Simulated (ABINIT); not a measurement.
# Cs (Im-3m): phonons and their coupling to the electrons

Wanted: the coupling constant λ of Cs (Im-3m) at ambient pressure.

Program: ABINIT 10.8.3. Level of theory: DFT PBEsol, scalar-relativistic, plane waves, PseudoDojo norm-conserving pseudopotentials. Results are calculated unless marked as measured.

Report form: the programs' logs are mostly left out.

**1. The structure**

Symmetry: Im-3m, No. 229, cubic system. The conventional cell has a = 6.067 Å, b = 6.067 Å, c = 6.067 Å, α = 90.00°, β = 90.00°, γ = 90.00°.

**2. A probe with smearing**

A first run with smearing and empty bands tells whether the crystal has a gap, which decides between fixed occupations and smearing later on.

probe.abi reads:

```
# ground state
tolvrs 1.0d-08
prtden 1
prtwf 1

# basis, mesh and filling
ecut 19.0
ngkpt 4 4 4
nshiftk 1
shiftk 0.0 0.0 0.0
istwfk *1
occopt 7
tsmear 0.005
nband 10
nstep 100
diemac 9.0
prtebands 0
prtgsr 0

# cell and atoms
acell 3*1.0 Angstrom
rprim 
    -3.0335 3.0335 3.0335
    3.0335 -3.0335 3.0335
    3.0335 3.0335 -3.0335
ntypat 1
znucl 55
natom 1
typat 1
xred 
    0.0 0.0 0.0
pp_dirpath "./pseudo"
pseudos "Cs.upf"
```

On the command line:

```
> OMP_NUM_THREADS=1 mpirun -n 4 abinit probe.abi > probe.log
```

Run time: 3.7 s. Hardware: 4 MPI ranks of Intel Xeon Platinum 8488C (Sapphire Rapids), shared host.

Read from the output:

```
volume per atom   : 111.7 Å³
pressure          : -0.03692 GPa
gap on the k-mesh : 0 eV
```

No gap opens on this mesh, so smearing is kept; the printed pressure holds the stress of the finite basis too.

**3. Relaxing the cell and atoms**

The harmonic expansion needs vanishing forces, and a free crystal bears no stress, so cell and atoms are brought to rest. Stress is more sensitive to the basis than forces are: the last 3 Ha under the cutoff are smoothed with ecutsm, and the cutoff is raised above that of the later runs.

relax.abi reads:

```
# relaxation
ionmov 2
optcell 2
dilatmx 1.08
ntime 40
tolmxf 1.0d-05
tolvrs 1.0d-14
prtwf 0
prtden 0
chksymtnons 0

# basis, mesh and filling
ecut 25.0
ecutsm 3.0
ngkpt 6 6 6
nshiftk 1
shiftk 0.0 0.0 0.0
istwfk *1
occopt 7
tsmear 0.01
nband 10
nstep 100
diemac 1000000.0
prtebands 0
prtgsr 0

# cell and atoms
acell 3*1.0 Angstrom
rprim 
    -3.0335 3.0335 3.0335
    3.0335 -3.0335 3.0335
    3.0335 3.0335 -3.0335
ntypat 1
znucl 55
natom 1
typat 1
xred 
    0.0 0.0 0.0
pp_dirpath "./pseudo"
pseudos "Cs.upf"
```

On the command line:

```
> OMP_NUM_THREADS=1 mpirun -n 4 abinit relax.abi > relax.log
```

The job ended after 24 s (4 MPI ranks).

Relaxation path:

```csv
step,energy less that of the first step (eV),largest force (eV/Å),volume (Å³)
1,0.0000,0.0000,111.66
2,0.0000,0.0000,111.64
3,-0.0005,0.0000,108.59
```

```csv
"conventional cell, symmetrised",before,after,change
a (Å),6.067,6.011,-0.9 %
b (Å),6.067,6.011,-0.9 %
c (Å),6.067,6.011,-0.9 %
volume (Å³/atom),111.66,108.59,-2.7 %
```

The relaxed structure:

```
Cs
1.0
    -3.00544    3.00544    3.00544
     3.00544   -3.00544    3.00544
     3.00544    3.00544   -3.00544
Cs
1
Direct
  0.00000 0.00000 0.00000
```

This step gave:

```
volume per atom : 108.6 Å³
pressure        : 0.001335 GPa
```

The volume changes by -2.7 % in this run and stands -2.7 % from the first cell.

**4. Ground state**

First-order wavefunctions inherit every error of the ground state, hence the very tight tolvrs. Smearing stays on, as the first look found no gap above 0.3 eV.

gs.abi reads:

```
# ground state
tolvrs 1.0d-16
prtden 1
prtwf 1

# basis, mesh and filling
ecut 19.0
ngkpt 8 8 8
nshiftk 1
shiftk 0.0 0.0 0.0
istwfk *1
occopt 7
tsmear 0.01
nband 10
nstep 100
diemac 1000000.0
prtebands 0
prtgsr 0

# cell and atoms
acell 3*1.0 Angstrom
rprim 
    -3.005437946 3.005437946 3.005437946
    3.005437946 -3.005437946 3.005437946
    3.005437946 3.005437946 -3.005437946
ntypat 1
znucl 55
natom 1
typat 1
xred 
    0.0 0.0 0.0
pp_dirpath "./pseudo"
pseudos "Cs.upf"
```

On the command line:

```
> OMP_NUM_THREADS=1 mpirun -n 4 abinit gs.abi > gs.log
```

Run time: 9.5 s. Hardware: 4 MPI ranks.

Numbers from this step:

```
pressure : -0.005351 GPa
```

The cell stands at -0.0054 GPa, close enough for phonons.

**5. Linear response at Γ**

At q = 0 one unit cell holds all displacements. The response is solved for single atoms along the cell's directions, and symmetry skips those that follow from others. The crystal is treated as a metal, which screens a static field, so no field response is asked.

dfpt_gamma.abi reads:

```

# common to the responses
getwfk_filepath "gso_WFK"
kptopt 2
nqpt 1
qpt 0.0 0.0 0.0
asr 0
chneut 0

# displacements
rfphon 1
rfatpol 1 1
rfdir 1 1 1
tolvrs 1.0d-10
prtwf 0
prtpot 1

# basis, mesh and filling
ecut 19.0
ngkpt 8 8 8
nshiftk 1
shiftk 0.0 0.0 0.0
istwfk *1
occopt 7
tsmear 0.01
nband 10
nstep 100
diemac 1000000.0
prtebands 0
prtgsr 0

# cell and atoms
acell 3*1.0 Angstrom
rprim 
    -3.005437946 3.005437946 3.005437946
    3.005437946 -3.005437946 3.005437946
    3.005437946 3.005437946 -3.005437946
ntypat 1
znucl 55
natom 1
typat 1
xred 
    0.0 0.0 0.0
pp_dirpath "./pseudo"
pseudos "Cs.upf"
```

On the command line:

```
> OMP_NUM_THREADS=1 mpirun -n 4 abinit dfpt_gamma.abi > dfpt_gamma.log
```

Run time: 17 s. Hardware: 4 MPI ranks; 67 s of CPU time.

With one atom there are acoustic modes alone, which should vanish; they come out at 2.46 cm⁻¹ in size, the error that the sum rule removes later.

**6. Phonons on a q mesh**

Linear response treats each wavevector of the 4×4×4 mesh in the unit cell; the first-order potentials are kept for the electron-phonon matrix elements.

dfpt_q.abi reads:

```
ndtset 7

# wavevectors
qpt1 0.25 0.0 0.0
qpt2 0.5 0.0 0.0
qpt3 0.25 0.25 0.0
qpt4 0.25 0.25 0.25
qpt5 -0.25 0.25 0.25
qpt6 0.5 0.5 0.25
qpt7 0.5 0.5 0.5

# displacements
getwfk_filepath "gso_WFK"
getwfq_filepath "gso_WFK"
kptopt 3
nqpt 1
rfphon 1
rfatpol 1 1
rfdir 1 1 1
tolvrs 1.0d-10
prtwf 0
prtpot 1

# basis, mesh and filling
ecut 19.0
ngkpt 8 8 8
nshiftk 1
shiftk 0.0 0.0 0.0
istwfk *1
occopt 7
tsmear 0.01
nband 10
nstep 100
diemac 1000000.0
prtebands 0
prtgsr 0

# cell and atoms
acell 3*1.0 Angstrom
rprim 
    -3.005437946 3.005437946 3.005437946
    3.005437946 -3.005437946 3.005437946
    3.005437946 3.005437946 -3.005437946
ntypat 1
znucl 55
natom 1
typat 1
xred 
    0.0 0.0 0.0
pp_dirpath "./pseudo"
pseudos "Cs.upf"
```

On the command line:

```
> OMP_NUM_THREADS=1 mpirun -n 4 abinit dfpt_q.abi > dfpt_q.log
```

It took 23 min on 4 MPI ranks; 1.5 h of CPU time.

This step gave:

| Property | Result |
| --- | --- |
| lowest mode on the q mesh (acoustic ones at the zone centre apart) | 5.93 cm⁻¹ |

Frequencies (cm⁻¹) before the sum rule at the irreducible wavevectors but Γ, which is solved apart; negative means imaginary. Frequencies by wavevector:

```csv
q (fractions),star,mode 1,mode 2,mode 3
0.25 0 0,12,5.93,16.05,25.19
0.5 0 0,6,7.96,22.65,37.15
0.25 0.25 0,24,13.98,25.62,33.63
0.25 0.25 0.25,2,27.6,27.6,27.6
-0.25 0.25 0.25,6,23.29,23.29,25.39
0.5 0.5 0.25,12,23.58,28.92,35.51
0.5 0.5 0.5,1,34.23,34.23,34.23
```

**7. Dispersion**

anaddb transforms the dynamical matrices to force constants and back along the path; points of the mesh come back as solved, but for the sum rule and, in polar crystals, the LO-TO term at Γ; the rest is interpolation.

anaddb.abi reads:

```
ddb_filepath "all_DDB"
output_file "anaddb.abo"
outdata_prefix "anaddb"
ifcflag 1
ngqpt 4 4 4
nqshft 1
q1shft 0.0 0.0 0.0
asr 1
chneut 0
dipdip 0
dipquad 0
quadquad 0
enunit 0
eivec 0
nph1l 62
qph1l 
    0.0 0.0 0.0 1.0
    0.05 -0.05 0.05 1.0
    0.1 -0.1 0.1 1.0
    0.15 -0.15 0.15 1.0
    0.2 -0.2 0.2 1.0
    0.25 -0.25 0.25 1.0
    0.3 -0.3 0.3 1.0
    0.35 -0.35 0.35 1.0
    0.4 -0.4 0.4 1.0
    0.45 -0.45 0.45 1.0
    0.5 -0.5 0.5 1.0
    0.45 -0.45 0.5 1.0
    0.4 -0.4 0.5 1.0
    0.35 -0.35 0.5 1.0
    0.3 -0.3 0.5 1.0
    0.25 -0.25 0.5 1.0
    0.2 -0.2 0.5 1.0
    0.15 -0.15 0.5 1.0
    0.1 -0.1 0.5 1.0
    0.05 -0.05 0.5 1.0
    0.0 0.0 0.5 1.0
    0.0 0.0 0.45 1.0
    0.0 0.0 0.4 1.0
    0.0 0.0 0.35 1.0
    0.0 0.0 0.3 1.0
    0.0 0.0 0.25 1.0
    0.0 0.0 0.2 1.0
    0.0 0.0 0.15 1.0
    0.0 0.0 0.1 1.0
    0.0 0.0 0.05 1.0
    0.0 0.0 0.0 1.0
    0.025 0.025 0.025 1.0
    0.05 0.05 0.05 1.0
    0.075 0.075 0.075 1.0
    0.1 0.1 0.1 1.0
    0.125 0.125 0.125 1.0
    0.15 0.15 0.15 1.0
    0.175 0.175 0.175 1.0
    0.2 0.2 0.2 1.0
    0.225 0.225 0.225 1.0
    0.25 0.25 0.25 1.0
    0.275 0.175 0.275 1.0
    0.3 0.1 0.3 1.0
    0.325 0.025 0.325 1.0
    0.35 -0.05 0.35 1.0
    0.375 -0.125 0.375 1.0
    0.4 -0.2 0.4 1.0
    0.425 -0.275 0.425 1.0
    0.45 -0.35 0.45 1.0
    0.475 -0.425 0.475 1.0
    0.5 -0.5 0.5 1.0
    0.25 0.25 0.25 1.0
    0.225 0.225 0.275 1.0
    0.2 0.2 0.3 1.0
    0.175 0.175 0.325 1.0
    0.15 0.15 0.35 1.0
    0.125 0.125 0.375 1.0
    0.1 0.1 0.4 1.0
    0.075 0.075 0.425 1.0
    0.05 0.05 0.45 1.0
    0.025 0.025 0.475 1.0
    0.0 0.0 0.5 1.0
```

mrgddb.in reads:

```
all_DDB
merged
8
dfpt_gammao_DDB
dfpt_qo_DS1_DDB
dfpt_qo_DS2_DDB
dfpt_qo_DS3_DDB
dfpt_qo_DS4_DDB
dfpt_qo_DS5_DDB
dfpt_qo_DS6_DDB
dfpt_qo_DS7_DDB
```

On the command line:

```
> mrgddb < mrgddb.in > mrgddb.log
> OMP_NUM_THREADS=1 anaddb anaddb.abi > anaddb.log
```

Run time: 0.78 s. Hardware: 1 thread.

This step gave:

| Property | Result |
| --- | --- |
| lowest frequency on the path | 0 cm⁻¹ |

Anaddb. The phonon branches at the labelled points (cm⁻¹):

```csv
point,branch 1,branch 2,branch 3
Γ,0,0,0
halfway,23,23,25
H,34,34,34
halfway,23,29,35
N,8,22,37
halfway,5,16,25
Γ,0,0,0
halfway,15,15,29
P,28,28,28
halfway,18,33,33
H,34,34,34
jump to P,28,28,28
halfway,16,25,35
N,8,22,37
```

All branches are real along the path.

**8. Density of states**

Sums over the zone need many more wavevectors than were solved, so the interpolation is sampled on a dense mesh.

anaddb.abi reads:

```
ddb_filepath "all_DDB"
output_file "anaddb.abo"
outdata_prefix "anaddb"
ifcflag 1
ngqpt 4 4 4
nqshft 1
q1shft 0.0 0.0 0.0
asr 1
chneut 0
dipdip 0
dipquad 0
quadquad 0
prtdos 2
ng2qpt 11 11 11
dosdeltae 4.5563e-06
ntemper 11
temperinc 100.0
tempermin 0.0
```

On the command line:

```
> OMP_NUM_THREADS=1 anaddb anaddb.abi > anaddb.log
```

Elapsed: 0.77 s, on 1 thread.

Read from the output:

| Quantity | Value |
| --- | --- |
| share of modes beyond 3i cm⁻¹ on the dense interpolated mesh | 0 |
| zero-point energy per atom | 4.36 meV |
| heat capacity at 300 K | 24.91 J/(mol atoms K) |
| vibrational entropy at 300 K | 81.56 J/(mol atoms K) |

The phonon density of states has structure finer than the step of the table below, so its rows give means over 5 cm⁻¹, whole bins alone (the curve runs from -30 to 67 cm⁻¹). Peaks (cm⁻¹: height): 15.0: 0.114, 23.0: 0.125, 34.0: 0.287.

Tetrahedra. The phonon density of states by wavenumber; means over each step:

```csv
wavenumber (cm⁻¹),phonon density of states (1/cm⁻¹/cell)
-5,0
0,5.3e-4
5,0.0113
10,0.0672
15,0.0963
20,0.0874
25,0.113
30,0.0997
35,0.126
40,0
```

Harmonic thermodynamic functions per atom, summed over the density of states scaled to three modes an atom; melting is ignored. Thermodynamic functions:

```csv
T (K),F_vib (meV/atom),S (J/mol-atom/K),C_V (J/mol-atom/K)
0,4.36,0,0
50,-5.89,37.38,23.91
100,-30.12,54.27,24.68
200,-96.29,71.46,24.88
300,-175.9,81.56,24.91
400,-264.4,88.73,24.93
500,-359.3,94.29,24.93
600,-459.5,98.84,24.94
700,-563.9,102.7,24.94
800,-672.1,106,24.94
900,-783.5,108.9,24.94
1000,-897.9,111.6,24.94
```

At 300 K the heat capacity has reached 100 % of the Dulong-Petit value.

**9. Levels on a dense mesh**

The coupling is a sum over pairs of states at the Fermi level and needs a much denser mesh than the density does.

nscf.abi reads:

```
# bands on a dense mesh
iscf -2
getden_filepath "gso_DEN"
tolwfr 1.0d-16
nbdbuf 2
prtwf 1

# basis, mesh and filling
ecut 19.0
ngkpt 16 16 16
nshiftk 1
shiftk 0.0 0.0 0.0
istwfk *1
occopt 7
tsmear 0.01
nband 10
nstep 100
diemac 1000000.0
prtebands 0
prtgsr 0

# cell and atoms
acell 3*1.0 Angstrom
rprim 
    -3.005437946 3.005437946 3.005437946
    3.005437946 -3.005437946 3.005437946
    3.005437946 3.005437946 -3.005437946
ntypat 1
znucl 55
natom 1
typat 1
xred 
    0.0 0.0 0.0
pp_dirpath "./pseudo"
pseudos "Cs.upf"
```

On the command line:

```
> OMP_NUM_THREADS=1 mpirun -n 4 abinit nscf.abi > nscf.log
```

Run time: 33 s. Hardware: 4 MPI ranks.

**10. Electron-phonon sums**

The double-delta sum over the Fermi surface is done by tetrahedra, which need no width.

eph.abi reads:

```
# electron-phonon driver
optdriver 7
eph_task 1
getwfk_filepath "nscfo_WFK"
getddb_filepath "all_DDB"
getdvdb_filepath "all_DVDB"
ddb_ngqpt 4 4 4
eph_intmeth 2
eph_fsewin 0.15
symdynmat 0
dipdip 0
dipquad 0
quadquad 0
ph_ngqpt 12 12 12
ph_nqshift 1
ph_qshift 0.0 0.0 0.0
ph_intmeth 1
ph_smear 3.0 meV
ph_ndivsm 8
ph_nqpath 6
ph_qpath 
    0.0 0.0 0.0
    0.5 -0.5 0.5
    0.0 0.0 0.5
    0.0 0.0 0.0
    0.25 0.25 0.25
    0.5 -0.5 0.5
prtphdos 0

# basis, mesh and filling
ecut 19.0
ngkpt 16 16 16
nshiftk 1
shiftk 0.0 0.0 0.0
istwfk *1
occopt 7
tsmear 0.01
nband 10
nstep 100
diemac 1000000.0
prtebands 0
prtgsr 0

# cell and atoms
acell 3*1.0 Angstrom
rprim 
    -3.005437946 3.005437946 3.005437946
    3.005437946 -3.005437946 3.005437946
    3.005437946 3.005437946 -3.005437946
ntypat 1
znucl 55
natom 1
typat 1
xred 
    0.0 0.0 0.0
pp_dirpath "./pseudo"
pseudos "Cs.upf"
```

On the command line:

```
> mrgdv merge all_DVDB dfpt_gammao_POT1 dfpt_qo_DS1_POT1 dfpt_qo_DS1_POT2 dfpt_qo_DS2_POT1 dfpt_qo_DS2_POT2 dfpt_qo_DS3_POT1 dfpt_qo_DS3_POT3 dfpt_qo_DS4_POT1 dfpt_qo_DS5_POT1 dfpt_qo_DS6_POT1 dfpt_qo_DS6_POT3 dfpt_qo_DS7_POT1
> OMP_NUM_THREADS=1 mpirun -n 4 abinit eph.abi > eph.log
```

Elapsed: 89 s, on 4 MPI ranks.

Read from the output:

```yaml
electron_phonon_coupling_constant: 0.1597
density_of_states_at_the_fermi_level: 1.440 states/eV/cell
logarithmic_mean_frequency_weighted_by_the_coupling: 25.7 K
```

Couplings of single modes at the solved wavevectors; frequencies and widths converted from Hartree. Mode couplings:

```csv
q (fractions),mode,frequency (cm⁻¹),lambda,linewidth (GHz)
0.25 0 0,1,5.4,0.0664,0.03
0.25 0 0,2,15.9,0.0104,0.04
0.25 0 0,3,25.1,0.1627,1.72
0.5 0 0,1,7.6,0.0124,0.01
0.5 0 0,2,22.5,0.0013,0.01
0.5 0 0,3,37.1,0.0391,0.9
0.25 0.25 0,1,13.8,0.1787,0.57
0.25 0.25 0,2,25.5,0.0154,0.17
0.25 0.25 0,3,33.5,0.0344,0.65
0.25 0.25 0.25,1,27.5,0.0328,0.42
0.25 0.25 0.25,2,27.5,0.0328,0.42
0.25 0.25 0.25,3,27.5,0.0312,0.4
-0.25 0.25 0.25,1,23.2,0.0276,0.25
-0.25 0.25 0.25,2,23.2,0.0276,0.25
-0.25 0.25 0.25,3,25.3,0.0693,0.74
0.5 0.5 0.25,1,23.4,0.0131,0.12
0.5 0.5 0.25,2,28.8,0.0118,0.17
0.5 0.5 0.25,3,35.4,0.0246,0.52
0.5 0.5 0.5,1,34.1,0.0045,0.09
0.5 0.5 0.5,2,34.1,0.0045,0.09
0.5 0.5 0.5,3,34.1,0.0031,0.06
```

ω_log is not in the output file: it is worked out here from the mode couplings with the weights of the stars. The run also writes an interpolated α²F; it is smeared by 3 meV, which distorts soft spectra, and is not used here.

λ sums to 0.16 on the q mesh, where the acoustic modes at Γ count as zero; the strongest single coupling, 0.18, is that of mode 1 at q = (0.25 0.25 0) (the Gaussian sums give totals of 0.24 and 0.19).

**11. Coupling on the Fermi surface**

The same sum with Gaussians of 0.14 eV shows how far λ hangs on the way of summing.

eph.abi: that of step 10 with these lines changed.

```diff
@@ -7,3 +7,4 @@
 ddb_ngqpt 4 4 4
-eph_intmeth 2
+eph_intmeth 1
+eph_fsmear 0.005
 eph_fsewin 0.15
```

On the command line:

```
> OMP_NUM_THREADS=1 mpirun -n 4 abinit eph.abi > eph.log
```

It took 3.2 min on 4 MPI ranks.

Numbers from this step:

```yaml
electron_phonon_coupling_constant: 0.2368
logarithmic_mean_frequency_weighted_by_the_coupling: 16.6 K
```

Couplings of single modes at the solved wavevectors; frequencies and widths converted from Hartree. Mode couplings:

```csv
q (fractions),mode,frequency (cm⁻¹),lambda,linewidth (GHz)
0.25 0 0,1,5.4,0.4024,0.2
0.25 0 0,2,15.9,0.0789,0.33
0.25 0 0,3,25.1,0.0956,1.01
0.5 0 0,1,7.6,0.3661,0.35
0.5 0 0,2,22.5,0.0547,0.47
0.5 0 0,3,37.1,0.0322,0.74
0.25 0.25 0,1,13.8,0.1158,0.37
0.25 0.25 0,2,25.5,0.0167,0.18
0.25 0.25 0,3,33.5,0.0322,0.61
0.25 0.25 0.25,1,27.5,0.0316,0.4
0.25 0.25 0.25,2,27.5,0.0316,0.4
0.25 0.25 0.25,3,27.5,0.0316,0.4
-0.25 0.25 0.25,1,23.2,0.0295,0.27
-0.25 0.25 0.25,2,23.2,0.0295,0.27
-0.25 0.25 0.25,3,25.3,0.0683,0.73
0.5 0.5 0.25,1,23.4,0.0176,0.16
0.5 0.5 0.25,2,28.8,0.0123,0.17
0.5 0.5 0.25,3,35.4,0.0199,0.42
0.5 0.5 0.5,1,34.1,0.0051,0.1
0.5 0.5 0.5,2,34.1,0.0051,0.1
0.5 0.5 0.5,3,34.1,0.0051,0.1
```

ω_log is not in the output file: it is worked out here from the mode couplings with the weights of the stars. The run also writes an interpolated α²F; it is smeared by 3 meV, which distorts soft spectra, and is not used here.

λ sums to 0.24 on the q mesh, where the acoustic modes at Γ count as zero, against 0.16 by tetrahedra; the strongest single coupling, 0.40, is that of mode 1 at q = (0.25 0 0).

**12. Electron-phonon sums**

The same sum with Gaussians of 0.27 eV shows how far λ hangs on the way of summing.

eph.abi: that of step 11 with these lines changed.

```diff
@@ -8,3 +8,3 @@
 eph_intmeth 1
-eph_fsmear 0.005
+eph_fsmear 0.01
 eph_fsewin 0.15
```

Elapsed: 3.9 min, on 4 MPI ranks.

Read from the output:

* electron-phonon coupling constant: 0.1865
* logarithmic mean frequency weighted by the coupling: 17.4 K

Couplings of single modes at the solved wavevectors; frequencies and widths converted from Hartree. Mode couplings:

```csv
q (fractions),mode,frequency (cm⁻¹),lambda,linewidth (GHz)
0.25 0 0,1,5.4,0.3033,0.15
0.25 0 0,2,15.9,0.0494,0.21
0.25 0 0,3,25.1,0.073,0.77
0.5 0 0,1,7.6,0.2881,0.28
0.5 0 0,2,22.5,0.035,0.3
0.5 0 0,3,37.1,0.0319,0.74
0.25 0.25 0,1,13.8,0.0802,0.26
0.25 0.25 0,2,25.5,0.02,0.22
0.25 0.25 0,3,33.5,0.0319,0.6
0.25 0.25 0.25,1,27.5,0.0291,0.37
0.25 0.25 0.25,2,27.5,0.0291,0.37
0.25 0.25 0.25,3,27.5,0.0291,0.37
-0.25 0.25 0.25,1,23.2,0.0253,0.23
-0.25 0.25 0.25,2,23.2,0.0253,0.23
-0.25 0.25 0.25,3,25.3,0.0571,0.61
0.5 0.5 0.25,1,23.4,0.0237,0.22
0.5 0.5 0.25,2,28.8,0.0147,0.2
0.5 0.5 0.25,3,35.4,0.0185,0.39
0.5 0.5 0.5,1,34.1,0.0086,0.17
0.5 0.5 0.5,2,34.1,0.0086,0.17
0.5 0.5 0.5,3,34.1,0.0086,0.17
```

ω_log is not in the output file: it is worked out here from the mode couplings with the weights of the stars. The run also writes an interpolated α²F; it is smeared by 3 meV, which distorts soft spectra, and is not used here.

λ sums to 0.19 on the q mesh, where the acoustic modes at Γ count as zero, against 0.16 by tetrahedra; the strongest single coupling, 0.30, is that of mode 1 at q = (0.25 0 0).

**13. The ways of summing compared**

On a dense enough mesh, tetrahedra and narrow Gaussians give the same coupling.

λ by way of summing:

```csv
Fermi-surface sums,lambda (q mesh),ω_log (K),CPU time (s)
tetrahedra,0.1597,25.7,354.5
Gaussian 0.005 Ha,0.2368,16.6,765.3
Gaussian 0.01 Ha,0.1865,17.4,941.5
```

On the q mesh λ spans 0.16 to 0.24, so the value hangs on the way of summing and is not settled.

**14. Outcome**

| Property | Result |
| --- | --- |
| space group after relaxation | Im-3m |
| volume per atom | 108.6 Å³ |
| q mesh | 4×4×4 |
| lowest mode on the q mesh (acoustic ones at the zone centre apart) | 5.93 cm⁻¹ |
| zero-point energy per atom | 4.36 meV |
| heat capacity at 300 K | 24.9 J/(mol atoms K) |
| vibrational entropy at 300 K | 81.6 J/(mol atoms K) |
| electron-phonon coupling constant | 0.160 |
| logarithmic mean frequency weighted by the coupling | 25.7 K |
| density of states at the Fermi level | 1.44 states/eV/cell |
| imaginary modes on the q mesh | none |

In words: These meshes don't fix the electron-phonon coupling of Cs (Im-3m): λ on the q mesh runs from 0.16 to 0.24 with the way of summing, weak coupling throughout. Cs (Im-3m) is dynamically stable on the 4×4×4 mesh; its spectrum reaches 37 cm⁻¹. These are harmonic frequencies at zero temperature: anharmonic shifts and linewidths and thermal expansion are left out. Spin-orbit coupling is left out, which can matter for the heavy elements here. In a metal the frequencies hang on the k mesh and the smearing, most of all near Kohn anomalies.

[Host names and launcher messages were left out of these logs when they were recorded.]

[Logs are printed without paths, hosts, clocks, repeated set-up lines and the standing remarks that a program may print on its own settings, such as how far it seeks lower states.]

[Hosts, paths, dates, database ids (printed as entryN), source tags and the programs' standing remarks are cut or masked in the printed files.]
